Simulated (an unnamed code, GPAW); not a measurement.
# VO2 (model structure): what the settings do to the optical spectrum

Settings are changed, step by step, from a base run on VO2 (model structure). The structure is a model built here, which may or may not match a known phase. The cell is first relaxed with the unnamed code.

Method: DFT, revPBE, plane-wave PAW (GPAW data sets), scalar-relativistic, RPA, optical limit, in GPAW 26.7.0.

This is a report of a sequence of runs, with most program output left out.

**1. The starting structure**

The cell holds 3 atoms: 1 V and 2 O. Cell: a = 2.571 Å, b = 2.571 Å, c = 28.578 Å, α = 90.0°, β = 90.0°, γ = 120.0°. All S replaced by O in a single layer of VS2. Vacuum lies along c. The height across the vacuum is the one that the program set for its solve, not the one typed.

**2. Relaxation**

The structure was built or cut out here, so it is relaxed before any spectrum is computed.

This step: DFT, revPBE, plane-wave PAW, default files, scalar-relativistic, relaxation (unnamed code).

File input.yaml:

```yaml
crystal:
  lattice:
    - [2.5713309476, -2.9e-09, 0.0]
    - [-1.2856654713, 2.2268379236, 0.0]
    - [0.0, 0.0, 18.96166474]
  atoms:
    - { symbol: V, position: [0.0, 0.0, 0.5], spin: 2.0 }
    - { symbol: O, position: [0.3333333333, 0.6666666667, 0.56299323] }
    - { symbol: O, position: [0.3333333333, 0.6666666667, 0.43700677] }
  periodic: [true, true, false]
magnetization:
  spin_polarized: true
kpoints:
  mp_grid: { grid: [10, 10, 1] }
scf:
  occupations: { method: fermi_dirac, width: 0.05 }
hamiltonian:
  xc: revpbe
output:
  forces: true
  stress: true
  write_density: true
  write_potential: true
  elf: true
  volumetric_format: npy
relax:
  f_tol: 0.02
  max_steps: 50
  cell: {}
```

The run is started by

```console
> dft run input.yaml --threads 1 --pin off --max-ram 4096MiB --backend cpu --events-out ev --progress --plain --runs-dir out
```

Run time: 73 s. Hardware: 1 thread of Arm Neoverse V2, shared host; peak memory 0.44 GiB.

With the open boundary the program solves in a cell lengthened to 28.6 Å along the normal; volumes below are of that cell.

Step by step:

| step | energy less that of the first step (eV) | largest force component (eV/Å) | volume (Å³) |
| --- | --- | --- | --- |
| 1 | 0.0000 | 0.5619 | 163.63 |
| 2 | -0.4907 | 0.6610 | 179.98 |
| 3 | -0.5326 | 0.2855 | 184.66 |
| 4 | -0.5363 | 0.0117 | 186.12 |
| 5 | -0.5362 | 0.0002 | 186.24 |
| 6* | -0.5830 | 0.0070 | 186.24 |
| 7 | -0.5844 | 0.0009 | 187.91 |
| 8 | -0.5842 | 0.0002 | 188.11 |
| 9* | -0.5856 | 0.0001 | 188.11 |

Relaxation steps marked * repeat the geometry before them on a plane-wave basis chosen anew for their cell, so energy and pressure can jump there.

Forces are held to the 12 operations that the run works with; a distortion that breaks them can't arise in this run.

| cell as run | before | after | change |
| --- | --- | --- | --- |
| a (Å) | 2.571 | 2.757 | +7.2 % |
| b (Å) | 2.571 | 2.757 | +7.2 % |

The atoms that moved most (Å, along periodic axes as changes of fractional coordinates times the final cell, across vacuum about the mean position):

| atom | dx | dy | dz | length |
| --- | --- | --- | --- | --- |
| O2 | 0.000 | 0.000 | -0.057 | 0.057 |
| O3 | 0.000 | 0.000 | 0.057 | 0.057 |

Final coordinates:

```xyz
3
Lattice="2.7569 0.0000 0.0000 -1.3785 2.3875 0.0000 0.0000 0.0000 28.5778" Properties=species:S:1:pos:R:3
V     0.0000    0.0000    9.4808
O     0.0000    1.5917   10.6179
O     0.0000    1.5917    8.3437
```

The relaxation ends with a largest force component of 1.3e-4 eV/Å.

**3. Ground state**

First the ground state: is it a metal or has it a gap?

This step: DFT, revPBE, plane-wave PAW (GPAW data sets), scalar-relativistic, ground state (GPAW 26.7.0).

The cell differs from the one that the last finished run ended in (c 28.578 → 18.962 Å).

File gs.py:

```python
from ase import Atoms
from ase.dft.bandgap import bandgap
from gpaw import GPAW, PW, FermiDirac

atoms = Atoms(['V', 'O', 'O'],
              cell=[[2.756903341519, -0.000000003080, 0.000000000000],
                    [-1.378451668092, 2.387548331074, 0.000000000000],
                    [0.000000000000, 0.000000000000, 18.961664740000]],
              scaled_positions=[[1.000000000000, 1.000000000000, 0.500000000000],
                                [0.333333333333, 0.666666666667, 0.559967629200],
                                [0.333333333333, 0.666666666667, 0.440032370800]],
              pbc=[True, True, False])
atoms.set_initial_magnetic_moments([2.0, 0.0, 0.0])
atoms.calc = GPAW(mode=PW(450), xc='revPBE', kpts={'size': (9, 9, 1), 'gamma': True},
                  occupations=FermiDirac(0.05), maxiter=150, txt='gs.txt')
print('energy (eV)', atoms.get_potential_energy())
print('Fermi level (eV)', atoms.calc.get_fermi_level())
print('valence electrons', atoms.calc.get_number_of_electrons())
print('gap (eV)', bandgap(atoms.calc, output=None)[0])
print('direct gap (eV)', bandgap(atoms.calc, direct=True, output=None)[0])
print('moments', atoms.get_magnetic_moments().round(3).tolist())
atoms.calc.write('gs.gpw')
```

The run is started by

```console
> OMP_NUM_THREADS=1 python gs.py
```

Numbers from this step:

```
energy       : -22.19 eV
Fermi energy : -4.201 eV
electrons    : 25
site moments : 0.64, -0.009, -0.009 μB
```

There are states at the Fermi level within the smearing, so the occupations stay smeared and the carriers get a Drude term.

**4. Bands for the response**

The response needs many more empty bands than the density does.

This step: DFT, revPBE, plane-wave PAW (GPAW data sets), scalar-relativistic, bands at fixed density (GPAW 26.7.0).

File nscf.py:

```python
from ase.dft.bandgap import bandgap
from gpaw import GPAW, FermiDirac

calc = GPAW('gs.gpw').fixed_density(kpts={'size': (32, 32, 1), 'gamma': True}, nbands=47, convergence={'bands': 41},
                                    occupations=FermiDirac(0.05), txt='nscf.txt')
print('gap (eV)', bandgap(calc, output=None)[0])
print('direct gap (eV)', bandgap(calc, direct=True, output=None)[0])
print('top band over the Fermi level (eV)', min(calc.get_eigenvalues(kpt=k)[40] for k in range(len(calc.get_ibz_k_points()))) - calc.get_fermi_level())
calc.write('full.gpw', mode='all')
```

The run is started by

```console
> OMP_NUM_THREADS=1 python nscf.py
```

**5. Dielectric function, RPA**

Transitions between filled and empty bands, summed over the zone, give the optical response, so mesh, band count and broadening shape it.

The induced potential is part of this response.

This step: DFT, revPBE, plane-wave PAW (GPAW data sets), scalar-relativistic, RPA, optical limit (GPAW 26.7.0).

File df.py:

```python
from gpaw.response.df import DielectricFunction

df = DielectricFunction('full.gpw', frequencies={'type': 'nonlinear', 'domega0': 0.03, 'omega2': 8},
                        ecut=50,
                        eta=0.15,
                        nbands=41,
                        truncation='2D',
                        rate=0.2,
                        txt='df.txt')
for direction in ['x', 'z']:
    df.get_polarizability(xc='RPA', direction=direction, filename=f'df_{direction}.csv')
```

The run is started by

```console
> OMP_NUM_THREADS=1 python df.py
```

This step gave:

- strongest absorbance peak: 5.846 eV
- peak absorbance: 12.29 %

The absorbance of the free sheet, E ∥ x has structure finer than the step of the table below, so its rows give means over 1 eV, whole bins alone (the curve runs from 0.619 to 19.9 eV). Peaks (eV: height): 2.5: 6.69, 5.9: 12.3.

The absorbance of the free sheet, E ∥ x by photon energy; means over each step:

| photon energy (eV) | absorbance of the free sheet, E ∥ x (%) |
| --- | --- |
| 2 | 4.42 |
| 3 | 4.20 |
| 4 | 4.88 |
| 5 | 8.34 |
| 6 | 11.7 |
| 7 | 9.75 |
| 8 | 5.00 |
| 9 | 2.17 |
| 10 | 1.51 |
| 11 | 2.49 |
| 12 | 2.98 |
| 13 | 3.33 |
| 14 | 3.48 |
| 15 | 2.53 |
| 16 | 2.60 |
| 17 | 2.85 |
| 18 | 3.81 |
| 19 | 5.49 |

**6. Coarser mesh, 16×16×1**

A change of the response mesh tests the sum over the zone.

This step: DFT, revPBE, plane-wave PAW (GPAW data sets), scalar-relativistic, bands at fixed density (GPAW 26.7.0).

Edit nscf.py of step 4 so:

```diff
@@ -3,3 +3,3 @@
 
-calc = GPAW('gs.gpw').fixed_density(kpts={'size': (32, 32, 1), 'gamma': True}, nbands=47, convergence={'bands': 41},
+calc = GPAW('gs.gpw').fixed_density(kpts={'size': (16, 16, 1), 'gamma': True}, nbands=47, convergence={'bands': 41},
                                     occupations=FermiDirac(0.05), txt='nscf.txt')
```

The run is started by

```console
> OMP_NUM_THREADS=1 python nscf.py
```

**7. Dielectric function on the coarser mesh, 16×16×1**

This step: DFT, revPBE, plane-wave PAW (GPAW data sets), scalar-relativistic, RPA, optical limit (GPAW 26.7.0).

Edit df.py of step 5 so:

```diff
@@ -9,3 +9,3 @@
                         txt='df.txt')
-for direction in ['x', 'z']:
+for direction in ['x']:
     df.get_polarizability(xc='RPA', direction=direction, filename=f'df_{direction}.csv')
```

The run is started by

```console
> OMP_NUM_THREADS=1 python df.py
```

The sum runs over mesh points 0.16 Å⁻¹ apart with no interpolation, so peaks are partly noise of the mesh, and the Drude plasma energy, a sum over the Fermi surface, isn't converged.

The absorbance of the free sheet has structure finer than the step of the table below, so its rows give means over 0.5 eV, whole bins alone (the curve runs from 0.619 to 19.9 eV). Peaks (eV: height): base run 2.51: 6.69, 5.87: 12.3; dielectric function on the coarser mesh, 16×16×1 2.51: 6.70, 5.87: 12.5, 13.51: 4.12.

The runs together. The absorbance of the free sheet by photon energy; means over each step:

| photon energy (eV) | base run (%) | dielectric function on the coarser mesh, 16×16×1 (%) |
| --- | --- | --- |
| 1.0 | 0.773 | 0.655 |
| 1.5 | 1.79 | 1.71 |
| 2.0 | 4.51 | 4.48 |
| 2.5 | 6.18 | 6.20 |
| 3.0 | 4.05 | 4.03 |
| 3.5 | 2.88 | 2.86 |
| 4.0 | 4.90 | 4.90 |
| 4.5 | 7.20 | 7.17 |
| 5.0 | 7.98 | 7.98 |
| 5.5 | 10.6 | 10.6 |
| 6.0 | 11.9 | 11.9 |
| 6.5 | 11.7 | 11.7 |
| 7.0 | 9.84 | 9.81 |
| 7.5 | 7.07 | 7.03 |
| 8.0 | 4.82 | 4.84 |
| 8.5 | 3.68 | 3.69 |
| 9.0 | 2.05 | 2.04 |
| 9.5 | 1.07 | 1.06 |
| 10.0 | 1.40 | 1.39 |
| 10.5 | 2.32 | 2.29 |
| 11.0 | 2.44 | 2.50 |
| 11.5 | 2.72 | 2.66 |
| 12.0 | 3.00 | 3.09 |
| 12.5 | 3.20 | 3.18 |
| 13.0 | 3.32 | 3.13 |
| 13.5 | 3.53 | 3.78 |
| 14.0 | 3.53 | 3.38 |
| 14.5 | 3.06 | 3.08 |
| 15.0 | 2.46 | 2.52 |
| 15.5 | 2.42 | 2.32 |
| 16.0 | 2.60 | 2.65 |
| 16.5 | 2.73 | 2.79 |
| 17.0 | 2.78 | 2.67 |
| 17.5 | 3.23 | 3.29 |
| 18.0 | 3.75 | 3.78 |
| 18.5 | 4.68 | 4.54 |
| 19.0 | 5.48 | 5.64 |
| 19.5 | 6.18 | 6.08 |

**8. Summary of results**

```json
{
 "strongest absorbance peak": "5.85 eV",
 "peak absorbance": "12.3 %"
}
```

**Reading.** In the base run the highest peak of the absorbance, the carriers’ rise at the lowest energies apart, is 12.3 % of normally incident light, at 5.85 eV (E ∥ x, up to 20 eV). The carriers' damping of 0.2 eV is typed, not computed; it shapes the response at the lowest energies. The magnetic state comes from one start and need not be the lowest. The sum runs over mesh points, so small or evenly spaced maxima can still be ripples of the mesh. GPAW gives the polarisability directly, with the Coulomb interaction cut off across the sheet. In this version of GPAW the matrix elements of the optical limit are incomplete, which can lower ε − 1 by up to a tenth where first-row anions or d states rule, and shift it by more in d metals. GPAW's carrier term has the form −ωp²/(ω + i·rate)², which damps like twice the rate and fails at low energy, so the curves leave the lowest energies out.

[Machine, clock and banner lines and Python warnings are left out of the logs.]

[Logs are printed without paths, hosts, clocks, repeated set-up lines and the standing remarks that a program may print on its own settings, such as how far it seeks lower states.]

[Hosts, paths, dates, database ids (printed as entryN), source tags and the programs' standing remarks are cut or masked in the printed files.]
